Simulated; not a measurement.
# Cu_Ca (0) in a 54-atom cell of CaO (Fm-3m), part 2 of 2

Wanted: the geometry of Cu_Ca at charge 0 in CaO (Fm-3m), and the states that it brings. We take a cell of 54 host atoms with 1 Ca taken out and 1 Cu put in.

Plane-wave PAW DFT, r2SCAN; relaxation and single points of a defect supercell.

So far: Set-up; Relaxation, r2SCAN.

## 2. Relaxation, r2SCAN (continued)

Level of this step: plane-wave PAW DFT, r2SCAN; relaxation of all atoms of a defect supercell; PAW set soft_1.

Step by step:

| step | energy less that of the first step (eV) | largest force component (eV/Å) |
| --- | --- | --- |
| 1 | 0.0000 | 0.7831 |
| 2 | 0.4319 | 1.3229 |
| 3 | -0.6741 | 0.4601 |
| 4 | -0.8121 | 0.3202 |
| 5 | -0.8513 | 0.1881 |
| 6 | -0.8686 | 0.0650 |
| 7 | -0.8715 | 0.0274 |
| 8 | -0.8719 | 0.0102 |

Relaxation step 2 was tried and not accepted.

The atoms that moved most (Å, from the sites as typed, ahead of the random displacement, the mean shift of all atoms taken out):

| atom | dx | dy | dz | length |
| --- | --- | --- | --- | --- |
| O28 | -0.001 | 0.000 | 0.328 | 0.328 |
| O50 | 0.000 | 0.001 | -0.327 | 0.327 |
| O32 | -0.002 | -0.061 | 0.000 | 0.061 |
| O46 | 0.001 | 0.059 | 0.001 | 0.059 |
| O34 | 0.051 | 0.001 | 0.000 | 0.051 |
| Ca37 | 0.000 | 0.006 | -0.050 | 0.050 |
| Ca33 | -0.001 | 0.006 | 0.050 | 0.050 |
| Ca35 | -0.007 | 0.000 | 0.049 | 0.050 |

The largest force component ends at 0.0102 eV/Å, within the tolerance of 0.02 eV/Å. The energy fell by 0.87 eV, counted from the randomly displaced start.

Neighbours of Cu51 at the end:

| atom | distance (Å) |
| --- | --- |
| O28 | 2.069 |
| O50 | 2.071 |
| O44 | 2.446 |
| O34 | 2.450 |
| O46 | 2.454 |
| O32 | 2.461 |
| Ca47 | 3.350 |
| Ca15 | 3.350 |
| Ca45 | 3.350 |
| Ca13 | 3.351 |
| Ca35 | 3.352 |
| Ca39 | 3.353 |
| Ca37 | 3.353 |
| Ca33 | 3.353 |
| Ca9 | 3.359 |
| Ca53 | 3.361 |

## 3. Single point

The relaxed structure is kept and the sampling changed to a 2×2×2 shifted mesh. This run also reports how far each state near the gap is spread, and the spin density at the nuclei.

The sampling is now a 2×2×2 shifted mesh.

The input, q0_M1.point/input.yaml:

```yaml
crystal:
  checkpoint: "../q0_M1.relax.run"
  host: checkpoint
basis:
  ecutwfc: 500
  xc_grid: 2
hamiltonian:
  xc: r2scan
  pseudopotentials: { kind: paw, paw: { folder: soft_1 } }
kpoints:
  mp_grid: { grid: [2, 2, 2], shift: [0.5, 0.5, 0.5] }
magnetization:
  spin_polarized: true
  initial_magnetization: 1
  spin_locking: { lock_magnetization: hard }
scf:
  occupations: { method: fermi_dirac, width: 0.01 }
  max_iter: 100
output:
  forces: true
  eigenvalues: true
  charged_corrections:
    epsilon: 3.85
    static_epsilon: 16.67
    defect_position: [0.666667, 0.666667, 0.333333]
  eigenstates: { localisation: true }
  populations: true
  efg: {}
checkpoint:
  read: "../q0_M1.relax.run"
  write: "../q0_M1.point.run"
  compress: false
  write_wavefunctions: false
  write_every: 100000
```

Command:

```
$ dft run input.yaml --threads 8 --pin off --max-ram 15073MiB --backend cpu --events-out ev --progress --plain --runs-dir out
```

Numbers of over 12 decimals in the logs are rounded to 6 here.

Output:

```text
[...]
crystal.checkpoint: the structure is that of <dir>, a `relax` run, at its step 8: its result, under r2scan at a charge of 0 e; 54 atoms read, 1 with a starting moment; crystal.structure_sha256 for this input is
[...]
Crystal: 54 atoms, lattice volume = 744.345 Å³
Basis set: ecut = 500 eV, 18883 PW (Γ), exchange–correlation on 150×150×150 points (8 copies of the dense FFT grid, shifted against one another)
Bands: 275, of which v1, the nominal top of the filled ones, is band 221 counted from 1 (220 counted from 0)
Symmetry: 1 space group operations
[...]
k-points: 4 of 8 (time reversal used)
[...]
Stability of the state it starts from, as read at its close in the collinear treatment: not read, because the mixer in use, unlike msr1, does not test its closes by its own steps (another_mixer); its run was given moments
Starting moments: Σ|m| = 1 μB on 1 of 54 sites; this step starts from the density that it was given
[...]
SCF iter   8: F=-69444.044535 eV  HF=-69444.044535 eV  |F-HF|=1.28e-8  |Δ(HF+E_count)|=   1.83e-7  Δρ=1.15e-6 (↑9.79e-7 ↓1.15e-6)  dr2=1.60e-8  dr2_τ=3.14e-10  dr2_m=2.97e-10  M=1.000 μB ∫|m|=1.139 μB  ethr=2.27e-11  ⟨swp⟩=17.5  Hψ=12831  notcnv=0
SCF 1 converged in 8 iterations: F = -69444.044535 eV  dr2 = 1.60e-8
[...]
this state was not tested for a lower state beside it, because the mixer in use, unlike msr1, does not test its closes by its own steps (another_mixer; see scf.mixing.algorithm and scf.lower_state_search)
SCF converged after 8 iterations
Magnetization: 1.0000 μB (221.0000 up, 220.0000 down)
Absolute magnetization: 1.1352 μB (∫|ρ↑−ρ↓|, with the PAW one-centre terms)
[...]
Per-site moments (μB) at R_I (Å): [(0.00133085, 0.977339), (0.000436154, 0.986728), (-1.557828836515936e-5, 0.987592), [... 51 left out ...]
Free energy (F): -69444.044535 eV
[...]
Internal energy: -69444.044535 eV  (E = F + TS)
E sigma→0 (E₀):  -69444.044535 eV
Fermi energy:    8.527382 (↑ 9.749325, ↓ 8.527382) eV
[...]
--- Forces (eV/Å), atoms counted from 1 ---
  atom   1  Ca    -0.00003861    -0.00047627    -0.00965813
  atom   2  O      0.00042428    -0.00026823    -0.00213558
  [... 10 atoms left out ...]
  atom  13  Ca     0.00258056    -0.00110310     0.00444292
  [... 1 atom left out ...]
  atom  15  Ca    -0.00033977    -0.00024107     0.00378783
  [... 12 atoms left out ...]
  atom  28  O      0.00218032    -0.00034047    -0.01614194
  [... 3 atoms left out ...]
  atom  32  O      0.01314411     0.01481164    -0.00059099
  [... 1 atom left out ...]
  atom  34  O     -0.00581044    -0.01202121    -0.00183458
  [... 4 atoms left out ...]
  atom  39  Ca    -0.00180011    -0.00057990     0.00399631
  [... 4 atoms left out ...]
  atom  44  O      0.00241139     0.01169844     0.00287325
  [... 1 atom left out ...]
  atom  46  O     -0.01035938    -0.01463922    -0.00702004
  [... 3 atoms left out ...]
  atom  50  O      0.00151971    -0.00224502     0.00999870
  atom  51  Cu    -0.00012729    -0.00250897     0.00597901
  [... 3 atoms left out ...]
  max |Σ_I F_I| component: 2.26e-2 eV/Å
--- PAW observables at the nuclei: V_zz in 10²¹ V/m², potentials from the cell's mean, atoms counted from 1 ---
  [... 24 lines on atoms farther from the defect left out ...]
  atom  13  Ca V_zz =    +1.226433   η = 0.5023   by run symmetry: allowed
            electrostatic potential = -2216.622183 V   contact ρ = 41614.008628 e/Å³   contact ρ_s (e/Å³): all electrons -0.015075, valence -0.015782
  [... 2 lines on atoms farther from the defect left out ...]
  atom  15  Ca V_zz =    +1.207256   η = 0.5276   by run symmetry: allowed
[...]
atom  28  O  V_zz =    +7.840474   η = 0.0033   by run symmetry: allowed
[...]
atom  32  O  V_zz =    +3.107312   η = 0.1449   by run symmetry: allowed
[...]
atom  34  O  V_zz =    +3.272922   η = 0.1438   by run symmetry: allowed
[...]
atom  39  Ca V_zz =    +1.225291   η = 0.5119   by run symmetry: allowed
[...]
atom  44  O  V_zz =    +3.299020   η = 0.1423   by run symmetry: allowed
[...]
atom  46  O  V_zz =    +3.146355   η = 0.1441   by run symmetry: allowed
[...]
atom  50  O  V_zz =    +7.832834   η = 0.0025   by run symmetry: allowed
[...]
atom  51  Cu V_zz =   +18.096690   η = 0.0386   by run symmetry: allowed
[...]
--- Band table (eV; the first three rows and the last of 8) ---
[...]
[... further k-points left out ...]
--- Löwdin populations: 54 sites ---
  site symbol       q [e]    m [muB]
     0     Ca      8.3331     0.0014
     1      O      7.3668     0.0005
  [... 10 atoms left out ...]
    12     Ca      8.3371    -0.0006
  [... 1 atom left out ...]
    14     Ca      8.3371    -0.0006
  [... 12 atoms left out ...]
    27      O      7.2581     0.1146
  [... 3 atoms left out ...]
    31      O      7.3282     0.0480
  [... 1 atom left out ...]
    33      O      7.3259     0.0514
  [... 4 atoms left out ...]
    38     Ca      8.3371    -0.0006
  [... 4 atoms left out ...]
    43      O      7.3257     0.0517
  [... 1 atom left out ...]
    45      O      7.3278     0.0484
  [... 3 atoms left out ...]
    49      O      7.2583     0.1142
    50     Cu     17.9078     0.5739
  [... 3 atoms left out ...]
  spilling = 0.017664 (of n_electrons = 441.000000)
```

The job ended after 2 min (8 threads of Arm Neoverse V2, shared host; peak memory 8.9 GiB; 14 min of CPU time).

Under r2SCAN at a 2×2×2 shifted mesh the largest force component on this structure is 0.02 eV/Å.

States next to the filling edge at the first k-point, on the run's own zero (eigenstates.tsv). The participation number counts the atoms that a state is spread over, of 54; bands count from 0.

| spin | band | energy (eV) | occupation | participation | largest share on | share |
| --- | --- | --- | --- | --- | --- | --- |
| down | 214 | 7.099 | 1.00 | 13.1 | Cu51 | 0.19 |
| down | 215 | 7.138 | 1.00 | 26.1 | Cu51 | 0.11 |
| down | 216 | 7.207 | 1.00 | 6.8 | Cu51 | 0.35 |
| down | 217 | 7.295 | 1.00 | 29.6 | O4 | 0.05 |
| down | 218 | 7.298 | 1.00 | 28.0 | O36 | 0.06 |
| down | 219 | 8.025 | 1.00 | 3.4 | Cu51 | 0.50 |
| down | 220 | 9.037 | 0.00 | 2.5 | Cu51 | 0.62 |
| down | 221 | 12.132 | 0.00 | 44.5 | Ca1 | 0.03 |
| down | 222 | 12.136 | 0.00 | 44.1 | Ca29 | 0.04 |
| down | 223 | 12.170 | 0.00 | 42.9 | Ca25 | 0.03 |
| down | 224 | 12.591 | 0.00 | 42.1 | Ca1 | 0.04 |
| up | 215 | 7.040 | 1.00 | 23.3 | Cu51 | 0.09 |
| up | 216 | 7.136 | 1.00 | 28.1 | O36 | 0.06 |
| up | 217 | 7.269 | 1.00 | 29.2 | O4 | 0.05 |
| up | 218 | 7.270 | 1.00 | 27.4 | O4 | 0.05 |
| up | 219 | 7.478 | 1.00 | 7.8 | Cu51 | 0.24 |
| up | 220 | 7.603 | 1.00 | 5.1 | Cu51 | 0.36 |
| up | 221 | 12.130 | 0.00 | 44.4 | Ca1 | 0.03 |
| up | 222 | 12.134 | 0.00 | 44.1 | Ca29 | 0.04 |
| up | 223 | 12.168 | 0.00 | 43.0 | Ca25 | 0.03 |
| up | 224 | 12.588 | 0.00 | 43.4 | Ca1 | 0.04 |
| up | 225 | 12.591 | 0.00 | 41.6 | Ca29 | 0.05 |

Under r2SCAN at the first k-point of a 2×2×2 shifted mesh, the highest filled state is spin down, spread over 3 of 54 atoms, and the lowest empty one, 1.01 eV above it, is spin down, spread over 2 of 54 atoms.

Valence electrons by atom (Löwdin), nearest atoms first, with the excess over far atoms of the same element, which can also hold differences between inequivalent host sites (the log counts sites from 0):

| atom | distance from the centre (Å) | electrons | excess |
| --- | --- | --- | --- |
| Cu51 | 0.00 | 17.908 | - |
| O50 | 2.07 | 7.258 | -0.108 |
| O28 | 2.07 | 7.258 | -0.108 |
| O44 | 2.45 | 7.326 | -0.041 |
| O34 | 2.45 | 7.326 | -0.041 |
| O46 | 2.45 | 7.328 | -0.039 |
| O32 | 2.46 | 7.328 | -0.038 |
| Ca15 | 3.35 | 8.337 | 0.001 |

The largest moments in the atoms' spheres: Cu51 0.63, O28 0.09, O50 0.09, O44 0.05, O34 0.05, O46 0.04 μB.

Isotropic hyperfine couplings from the contact spin densities (Fermi contact term with core polarisation, no dipolar part), the largest:

| atom | isotope | distance from the centre (Å) | contact spin density (e/Å³) | A (MHz) |
| --- | --- | --- | --- | --- |
| Cu51 | 63Cu | 0.00 | -0.303 | -53.3 |
| O28 | 17O | 2.07 | 0.335 | -30.1 |
| O50 | 17O | 2.07 | 0.333 | -30.0 |
| O44 | 17O | 2.45 | 0.131 | -11.7 |
| O34 | 17O | 2.45 | 0.130 | -11.7 |
| O46 | 17O | 2.45 | 0.120 | -10.8 |
| O32 | 17O | 2.46 | 0.119 | -10.7 |
| Ca1 | 43Ca | 4.82 | 0.0340 | -1.5 |
| Ca29 | 43Ca | 4.82 | 0.0336 | -1.5 |
| Ca7 | 43Ca | 4.80 | 0.0301 | -1.3 |

From the caveats of place-levels on the r2SCAN run of this state at a 2×2×2 shifted mesh, each cut to its opening words:

- charge 0 (1 μB): its alignment with the host at atomic sites is doubtful: the cell is too small to show whether the defect's potential has decayed: take a larger one
- charge 0 (1 μB): flagged: stability check not made

## 4. Summary of results

```yaml
charge: 0
total_moment: 1.00 μB, locked in the input
energy_gained_in_the_first_finished_relaxation_of_this_state_as_set_up: 0.87 eV, from the randomly displaced start
largest_displacement_from_the_ideal_sites: 0.33 Å
neighbours_of_cu51: O 2.07, O 2.07, O 2.45, O 2.45, O 2.45, O 2.46 Å
move_of_cu51_off_its_site: 0.00 Å
highest_filled_state_at_the_first_k_point: spin down, spread over 3 of 54 atoms
lowest_empty_state_at_the_first_k_point: 1.01 eV above it, spin down, spread over 2 of 54 atoms
largest_moment_in_an_atom_s_sphere: 0.63 μB on Cu51
largest_contact_hyperfine_coupling: -53 MHz (63Cu, Cu51)
```

**Reading.** At charge 0 the cell relaxes by 0.87 eV from its start (a figure that depends in part on that start) in its first finished relaxation; after the last one (r2SCAN) atoms stand up to 0.33 Å from the ideal sites; at the first k-point the highest filled state is spread over 3 of 54 atoms and the lowest empty one lies 1.01 eV above it. place-levels (r2SCAN) holds charge 0 at 1 μB, and puts (+1/0) at 0.54 eV and (0/−1) at 1.77 eV above the valence top, with a gap of 4.20 eV. The energy fell by 0.872 eV from the randomly displaced start; against the sites as typed, O28 ends farthest off, by 0.33 Å, once the mean shift is taken out. Limits: r2SCAN makes the gap too small and tends to spread out bound carriers.

[Logs are printed without paths, hosts, clocks, repeated set-up lines and the standing remarks that a program may print on its own settings, such as how far it seeks lower states.]

[Hosts, paths, dates, database ids (printed as entryN), source tags and the programs' standing remarks are cut or masked in the printed files.]

[A defect's name tells the site on which it was built; relaxed atoms can leave that site.]

[For some hosts the program warned that the k-mesh of the response run may be too coarse for force constants and the static dielectric constant; such warnings are not shown here.]
